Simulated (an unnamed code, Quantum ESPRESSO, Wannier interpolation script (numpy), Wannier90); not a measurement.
# VS2: intrinsic Hall effects, part 3 of 3

How large a transverse current does the Berry curvature of VS2 drive, and how does it follow the filling?

Quantum ESPRESSO and Wannier90; PBE, plane waves, spinors with spin–orbit coupling; Wannier interpolation.

So far. Step 2 (SCF on spinors): The largest moment ends at 0.69 μB, far under the largest typed one. Step 6 (Another try): The number of functions must equal the number of projections that were written, unless a subset of them is selected.

### 10. Interpolation on dense meshes

Level of this step: Wannier interpolation of PBE plane-wave DFT on spinors with spin-orbit coupling, PseudoDojo norm-conserving fully relativistic potentials; rigid bands, intrinsic parts; majority spin along the axis (Wannier interpolation script (numpy)).

Now the model is summed over the zone. Several meshes show the convergence; the finer ones use the symmetry of the state to skip equivalent points.

A script takes Wannier90's subspace and gauge as they are, with no iterations of its own, and reads the exact spin matrices. Pairs of states closer than 0.02 eV are damped in the spin and orbital sums (the key broadening serves the optics alone). Meshes are rounded to multiples of the Wannier mesh, and the results are averaged over the point group, which imposes its zeros and equalities. Vectors are given as (σ_yz, σ_zx, σ_xy). The axis is that of the majority spin, which the programs print as a positive magnetization (up less down electrons); the magnetic moment of electrons points against their spin, so papers that count along it give the other sign.

Input file berry.in:

```
seed = w
model = wannier90
reduce_mesh = true
fermi_energy = 7.90078
temperature = 300
threads = 4
electrons = 17
moments = 0.000 0.000 0.695  0.000 -0.000 -0.047  0.000 -0.000 -0.047
meshes = 30 30 30  60 60 60  90 90 90
outer_window = -6.67 19.97
frozen_window = -6.67 10.9
broadening = 0.1
plane = -0.5 -0.5 -0.0  1 0 0  0 1 0
plane_points = 61
node_window = 0.2
node_mesh = 14
```

Started as:

```console
> python berry.py berry.in
```

What it wrote:

```text
Wannier interpolation of Berry-phase quantities

 bands 44, functions 28, k-points 125 (5 5 5), neighbours 8
 states in the outer window: 36 to 42; frozen: 22 to 25
 subspace: Omega_I = 31.7320 A^2 [...]; least singular value of the projections 2.23e-01; [...]; share on the trial orbitals 0.9815
 total spread 37.7120 A^2
   n      centre (A)                     spread (A^2)
   1    0.0000    0.0000    0.0000     4.2913
   2    0.0000    0.0000    0.0000     4.4711
   3    0.0000    0.0000    0.0000     0.8933
   4    0.0000    0.0000    0.0000     0.9647
   5    0.0000    0.0000    0.0000     0.8802
   6    0.0000    0.0000    0.0000     0.9371
[...]
sums are averaged over 12 operations of the point group (6 with time reversal)
 Fermi level of the model for 17 electrons at 300 K: 7.8594 eV (-41 meV from the typed one)
 model ready after 7 s

 anomalous Hall conductivity at the Fermi level (S/cm)
   mesh            T = 0: yz          zx          xy    |  T: yz          zx          xy       seconds   points summed
   30   30   30          0.0         0.0       -58.1  |         0.0         0.0       -84.8      10.7     27000
   60   60   60          0.0         0.0      -121.5  |         0.0         0.0      -112.9       9.5     23625
   90   90   90          0.0         0.0       -85.1  |         0.0         0.0      -108.2      28.6     72500
 mesh 30 30 30: spin Hall z:xy x:yz y:zx      11.4     -52.7      -0.8; orbital    -848.0      -4.2    2126.5; Nernst   0.000   0.000   1.070
 mesh 60 60 60: spin Hall z:xy x:yz y:zx       1.0     -43.7      -1.0; orbital    -852.6      -4.2    2140.9; Nernst   0.000   0.000   1.302
 mesh 90 90 90: spin Hall z:xy x:yz y:zx       2.7     -42.9      -1.0; orbital    -851.4      -4.2    2137.9; Nernst   0.000   0.000   1.439
 largest part removed by the averaging on the shifted mesh 30 30 30 (noise of model and mesh): ahc 2, shc 18, ohc 20

 at the Fermi level, T = 300 K: states below 17.000, density of states 1.313 /eV a cell
 anomalous Nernst conductivity yz zx xy (A/(m K)):     0.000     0.000     1.439
 plasma energies xx yy zz (eV):    2.912    2.912    0.655
 spin moment of the model (muB):    0.000    0.000    0.731
 orbital moment about the atoms (muB):   0.0000   0.0000  -0.0109
 spin Hall conductivity ((hbar/e) S/cm); rows current, columns field
   x        -5.5        0.0        0.0
             0.0        5.5      -42.9
             0.0        1.0        0.0
   y         0.0        5.5       42.9
             5.5        0.0        0.0
            -1.0        0.0        0.0
   z         0.0        2.7        0.0
            -2.7        0.0        0.0
             0.0        0.0        0.0
 orbital (atom-centred) Hall conductivity ((hbar/e) S/cm); rows current, columns field
   x        56.9        0.0        0.0
             0.0      -56.9       -4.2
             0.0    -2137.9        0.0
   y         0.0      -56.9        4.2
           -56.9        0.0        0.0
          2137.9        0.0        0.0
   z         0.0     -851.4        0.0
           851.4        0.0        0.0
             0.0        0.0        0.0
[...]
curvature map on 61 x 61 points: largest |Omega| x y z (A^2)        0.5        0.9       14.8

 touching points of neighbouring bands within 0.2 eV: 3 found (3 s; the search isn't exhaustive)
    k (fractional)              lower band  E-EF (eV)  Chern number
   0.2314   0.2314   0.2314       16       0.135       -1
   0.2395   0.2395   0.2395       17       0.146       +1
  -0.2395  -0.2395  -0.2395       17       0.146       -1

 done after 63 s
```

The job ended after 64 s (4 threads of Arm Neoverse V1, shared host; peak memory 0.43 GiB).

Counting electrons on the dense mesh moves the Fermi energy by -41 meV from the typed one; the mesh and smearing of the self-consistent run and the miss of the model all enter. All sums of the script use the moved value.

The model follows the run's bands within 1.5 eV of the Fermi energy to 10 meV r.m.s. and 46 meV at worst, inside the 50 and 400 meV that were set as limits.

On the meshes from coarse to fine the Hall conductivity along the spin axis at 300 K reads -85, -113 and -108 S/cm. The last step changes it by about 4 %.

On the meshes from coarse to fine the spin Hall component z:xy at 300 K reads 11, 1 and 3 (hbar/e) S/cm. The value is small, and the last step changes it by about 2.

T = 300 K, mesh [90, 90, 90]. Anomalous Hall conductivity, xy against shift of the Fermi energy, zero at the neutral filling:

```tsv
shift of the Fermi energy (eV)	anomalous Hall conductivity, xy (S/cm)
-1.50	-115
-1.40	-36.9
-1.35	-10.5
-1.25	-11.9
-1.20	-34.7
-1.10	-87.7
-1.00	-99
-0.95	-69.4
-0.85	4.4
-0.75	34
-0.70	58.1
-0.60	79.8
-0.55	80.8
-0.45	89.2
-0.35	72.4
-0.30	47.6
-0.20	74.2
-0.10	44.5
-0.05	-16.1
0.00	-108
0.05	-213
0.10	-284
0.20	-78.9
0.30	-38.4
0.35	-63.6
0.45	-15.1
0.55	513
0.60	506
0.70	397
0.75	231
0.85	-19.2
0.95	-43.7
1.00	-67.9
1.10	-20.8
1.20	-2.9
1.25	-20.4
1.35	-510
1.40	-627
1.50	-144
```

T = 300 K, mesh [90, 90, 90]. The anomalous Nernst conductivity, xy by shift of the Fermi energy, zero at the neutral filling:

```tsv
shift of the Fermi energy (eV)	anomalous Nernst conductivity, xy (A/(m K))
-1.50	-0.545
-1.40	-0.458
-1.35	-0.273
-1.25	0.238
-1.20	0.371
-1.10	0.325
-1.00	-0.243
-0.95	-0.544
-0.85	-0.337
-0.75	-0.282
-0.70	-0.315
-0.60	-0.018
-0.55	-0.049
-0.45	-0.033
-0.35	0.334
-0.30	0.167
-0.20	-0.143
-0.10	0.642
-0.05	1.12
0.00	1.44
0.05	1.29
0.10	0.376
0.20	-2.90
0.30	1.07
0.35	0.111
0.45	-2.33
0.55	-2.00
0.60	1.01
0.70	1.06
0.75	2.90
0.85	0.483
0.95	0.431
1.00	-0.043
1.10	-0.226
1.20	0.085
1.25	1.09
1.35	3.87
1.40	-1.52
1.50	-2.05
```

Bands and moments of 0 K. Table of anomalous Nernst conductivity, xy by T:

```tsv
T (K)	anomalous Nernst conductivity, xy (A/(m K))
50	0.306
100	0.586
150	0.834
200	1.07
300	1.44
400	1.64
500	1.69
```

T = 300 K, mesh [90, 90, 90]. Table of spin Hall conductivity, z:xy by shift of the Fermi energy, zero at the neutral filling:

shift of the Fermi energy (eV), spin Hall conductivity, z:xy ((hbar/e) S/cm) and a bar from the least value:
```
    -1.50        -28 ##################
    -1.40         15 #####################
    -1.35         39 #######################
    -1.25         47 #######################
    -1.20         46 #######################
    -1.10         45 #######################
    -1.00         42 #######################
    -0.95         47 #######################
    -0.85         58 ########################
    -0.75         42 #######################
    -0.70         34 #######################
    -0.60         28 ######################
    -0.55         29 ######################
    -0.45         34 ######################
    -0.35         33 ######################
    -0.30         31 ######################
    -0.20         44 #######################
    -0.10         37 #######################
    -0.05         20 ######################
     0.00          3 ####################
     0.05          6 #####################
     0.10         51 ########################
     0.20         88 ##########################
     0.30         63 #########################
     0.35        100 ###########################
     0.45        143 ##############################
     0.55        -89 ##############
     0.60        -97 ##############
     0.70         25 ######################
     0.75         26 ######################
     0.85         -4 ####################
     0.95        -21 ###################
     1.00        -27 ##################
     1.10        -11 ###################
     1.20         -8 ####################
     1.25        -20 ###################
     1.35       -241 ####
     1.40       -294 
     1.50        -73 ###############
```

The orbital current is built from atom-centred L of all projected shells; its size, and at times its sign, hang on that choice and on the model.

T = 300 K, mesh [90, 90, 90]. Orbital Hall conductivity, z:xy against shift of the Fermi energy, zero at the neutral filling:

shift of the Fermi energy (eV), orbital Hall conductivity, z:xy ((hbar/e) S/cm) and a bar from the least value:
```
    -1.50       2445 ##############################
    -1.40       1771 ##########################
    -1.35       1404 ########################
    -1.25        786 ####################
    -1.20        589 ###################
    -1.10        256 #################
    -1.00         15 ###############
    -0.95       -101 ###############
    -0.85       -140 ##############
    -0.75       -284 ##############
    -0.70       -378 #############
    -0.60       -458 #############
    -0.55       -453 #############
    -0.45       -447 #############
    -0.35       -466 ############
    -0.30       -476 ############
    -0.20       -506 ############
    -0.10       -627 ############
    -0.05       -726 ###########
     0.00       -851 ##########
     0.05      -1009 #########
     0.10      -1231 ########
     0.20      -1902 ####
     0.30      -2163 ##
     0.35      -2090 ###
     0.45      -1532 ######
     0.55      -1154 ########
     0.60      -1095 #########
     0.70      -1257 ########
     0.75      -1396 #######
     0.85      -1749 #####
     0.95      -2158 ##
     1.00      -2342 #
     1.10      -2542 
     1.20      -2341 #
     1.25      -2239 ##
     1.35      -1880 ####
     1.40      -1568 ######
     1.50      -1078 #########
```

Sign(Ω) log10(1 + |Ω|/Å²), Ω along z of the filled states over k along [1.0, 0.0, 0.0] and k along [0.0, 1.0, 0.0].

Ten even steps from '_' (-0.04) to '@' (0.77), each cell a mean:
```
____________________________________________________________
____________________________________________________________
____________________________________________________________
____________________________________________________________
____________________________________________________________
____________________________________________________________
____________________________________________________________
______________________________............__________________
__________________________....::::--::..____________________
________________________..::==****==::..____________________
______________________..--**%%##@@==::..____________________
____________________..::==@@##%%**--..______________________
____________________..::==****==::..________________________
____________________..::--::::....__________________________
__________________............______________________________
____________________________________________________________
____________________________________________________________
____________________________________________________________
____________________________________________________________
____________________________________________________________
____________________________________________________________
____________________________________________________________
```
Columns: k along [1.0, 0.0, 0.0] from -0.5 to 0.5; rows upwards: k along [0.0, 1.0, 0.0] from -0.5 to 0.5.

Touching points found near the Fermi energy:

```tsv
k1	k2	k3	lower band of the model	E - EF (eV)	Chern number (0: line or unresolved)
0.2314	0.2314	0.2314	16	0.135	-1
0.2395	0.2395	0.2395	17	0.146	1
-0.2395	-0.2395	-0.2395	17	0.146	-1
```

Lorentzian half width 0.1 eV; sound only where both levels lie in the frozen window. The interband conductivity by photon energy:

```tsv
photon energy (eV)	Re xx = Re yy (S/cm)	Re zz (S/cm)	Re xy (S/cm)	Im xy (S/cm)
0.000	675	125	-128	0
0.500	2597	238	-17	-167
1.000	4442	547	106	28
1.500	3046	876	5	31
2.000	2189	895	1	11
2.500	2409	1087	20	49
3.000	3290	1690	-68	4
3.500	5110	4531	-30	-50
4.000	6707	5466	18	-23
4.500	5839	6440	8	-20
5.000	5434	5738	27	42
5.500	3576	3890	6	-30
6.000	2869	3974	23	-17
```

### 11. Spin Hall conductivity by postw90

postw90 gives one component by its own formula, as a check of size and sign.

Input file w.win:

```
(the same file with)
berry = true
berry_task = shc
shc_method = qiao
berry_kmesh = 20 20 20
shc_alpha = 1
shc_beta = 2
shc_gamma = 3
kubo_adpt_smr = false
kubo_smr_fixed_en_width = 0.05
fermi_energy_min = 6.9008
fermi_energy_max = 8.9008
fermi_energy_step = 0.1
```

Started as:

```console
> OMP_NUM_THREADS=1 mpirun -n 4 postw90.x w > shc.out
```

What it wrote:

```text
[excerpt: banners, tables of k-points and intermediate centres left out]
                                    SYSTEM
                                    ------
                              Lattice Vectors (Ang)
                    a_1     1.634275   0.943549   6.141342
                    a_2    -1.634275   0.943549   6.141342
                    a_3     0.000000  -1.887098   6.141342
                   Unit Cell Volume:      56.82038  (Ang^3)
                        Reciprocal-Space Vectors (Ang^-1)
                    b_1     1.922316   1.109850   0.341032
                    b_2    -1.922316   1.109850   0.341032
                    b_3     0.000000  -2.219699   0.341032
 *----------------------------------------------------------------------------*
 |   Site       Fractional Coordinate          Cartesian Coordinate (Ang)     |
 +----------------------------------------------------------------------------+
 | v    1   0.00000   0.00000   0.00000   |    0.00000   0.00000   0.00000    |
 | s    1   0.74391   0.74391   0.74391   |   -0.00000   0.00000  13.70576    |
 | s    2   0.25609   0.25609   0.25609   |   -0.00000   0.00000   4.71827    |
 *----------------------------------------------------------------------------*
 *-------------------------------- POSTW90 -----------------------------------*
 |  Number of Wannier Functions               :                28             |
 |  Number of electrons per state             :                 1             |
 |  Scissor shift applied to conduction bands :             0.000             |
 |  Number of valence bands                   :       not defined             |
 |  Fermi energy     :      21 steps from    6.901 to    8.901 eV             |
 |  Output verbosity (1=low, 5=high)          :                 1             |
[... cut ...]
 +----------------------------------------------------------------------------+
 | Completeness relation is fully satisfied [Eq. (B1), PRB 56, 12847 (1997)]  |
 +----------------------------------------------------------------------------+
 |                  b_k Vectors (Ang^-1) and Weights (Ang^2)                  |
 |                  ----------------------------------------                  |
 |            No.         b_k(x)      b_k(y)      b_k(z)        w_b           |
 |            ---        --------------------------------     --------        |
 +----------------------------------------------------------------------------+
 |                           b_k Directions (Ang^-1)                          |
 |                           -----------------------                          |
 |            No.           x           y           z                         |
 |            ---        --------------------------------                     |
 +----------------------------------------------------------------------------+
 Reading restart information from file w.chk :
 written on   at 22:16:47 ... done
 Reading overlaps from w.mmn in get_AA_R
 Reading spin matrices from w.spn in get_SS_R : Created
 Reading spin matrices from w.spn in get_SHC_R : Created
 Reading overlaps from w.mmn in get_SHC_R
 Properties calculated in module  b e r r y
   * Spin Hall Conductivity
     Qiao's SHC (Phys.Rev.B 98.214402)
     Fermi energy scan
 Calculation started
   k-points       wall      diff
 Interpolation grid: 20 20 20
 Using fixed smearing
       fixed smearing width    0.050 eV
 Output data files related to Spin Hall conductivity:
   * w-shc-fermiscan.dat
 All done: postw90 exiting
```

T = 0 K, mesh [20, 20, 20]. Spin Hall conductivity, z:xy against shift of the Fermi energy, zero at the Fermi energy typed for the model:

```tsv
shift of the Fermi energy (eV)	spin Hall conductivity, z:xy ((hbar/e) S/cm)
-1.000	9.8
-0.900	5.5
-0.800	59.7
-0.700	38.3
-0.600	39.7
-0.500	-16.5
-0.400	4.4
-0.300	145
-0.200	-40.3
-0.100	1.2
0.000	-74.7
0.100	84
0.200	216
0.300	4.4
0.400	148
0.500	-171
0.600	-48.6
0.700	-15.8
0.800	-37.1
0.900	-12.1
1.000	-5.2
```

The scan is centred on the Fermi energy typed for the model. At zero temperature and on this coarse mesh it is a rough check: at zero shift it gives -74.7, and the dense sum at 300 K gave 2.7 for this component, at a Fermi energy moved by -41 meV. The two also damp close pairs of states differently (0.05 and 0.02 eV), which matters where spin–orbit splittings are that small.

### 12. Size in conductance quanta

The volume an atom is 18.94 Å³, and its cube root, d = 2.67 Å, serves as a length scale. One conductance quantum over that length gives (e²/h)/d = 3.874×10⁻⁵ S / 2.67×10⁻⁸ cm = 1451 S/cm. The computed -108 S/cm is -0.07 of that. For a sample with a resistivity of 50 μΩ cm (σ = 2×10⁴ S/cm, a value assumed for the example) the Hall angle would be -108/20000 = -0.54 %.

### 13. What came out

- state: ferromagnetic
- anomalous Hall conductivity at 300 K (yz, zx, xy): 0, 0, -108 S/cm
- anomalous Nernst conductivity at 300 K (yz, zx, xy): 0, 0, 1.44 A/(m K)
- spin Hall conductivity z:xy (spin:current,field) at 300 K: 3 (hbar/e) S/cm
- Wannier functions: 28, miss along the path 10 meV r.m.s. near the Fermi energy

In words: At 300 K the intrinsic Hall conductivity along the spin axis is -108 S/cm. The spin Hall conductivity z:xy is 3 (hbar/e) S/cm (in doubt, see below). In doubt: the spin Hall value (on the coarsest mesh the averaging over the point group removed a part that isn't small against it). A shift of the Fermi energy by ±0.1 eV moves the largest component between -284 and 44.5 S/cm, so doping, disorder or another functional can change it much. The Nernst value follows the slope of the Hall curve: the Mott formula on that slope gives 1.4 A/(m K) against 1.4 from the full integral. The curvature on the map reaches about 15 Å². The search found 3 touching points with a Chern number within 0.2 eV of the Fermi energy; their charges sum to -1, so the list is not whole. In the results only the spin Hall component with the spin along the moments is given; where spin–orbit splittings are small, it also hangs on the damping of close pairs (0.02 eV here). Only the intrinsic part is computed; wherever there are carriers, scattering adds side-jump and skew parts of either sign. The moments ended far under the typed ones, so the state and its Hall response may hang strongly on the settings. The cell comes from a database of computed structures and need not be a phase that has been made.

[Logs and program files are shortened in this print: banners, set-up blocks, solver, clock and traceback lines can be left out without a mark of their own.]

[Logs are printed without paths, hosts, clocks, repeated set-up lines and the standing remarks that a program may print on its own settings, such as how far it seeks lower states.]

[Hosts, paths, dates, database ids (printed as entryN), source tags and the programs' standing remarks are cut or masked in the printed files.]

[Where a cell is said to come from a database of computed structures, the database is the Materials Project.]

[Lattice constants of own cells that a recipe calls measured were typed without a cited source.]

[This study's Quantum ESPRESSO runs used version 7.5.]
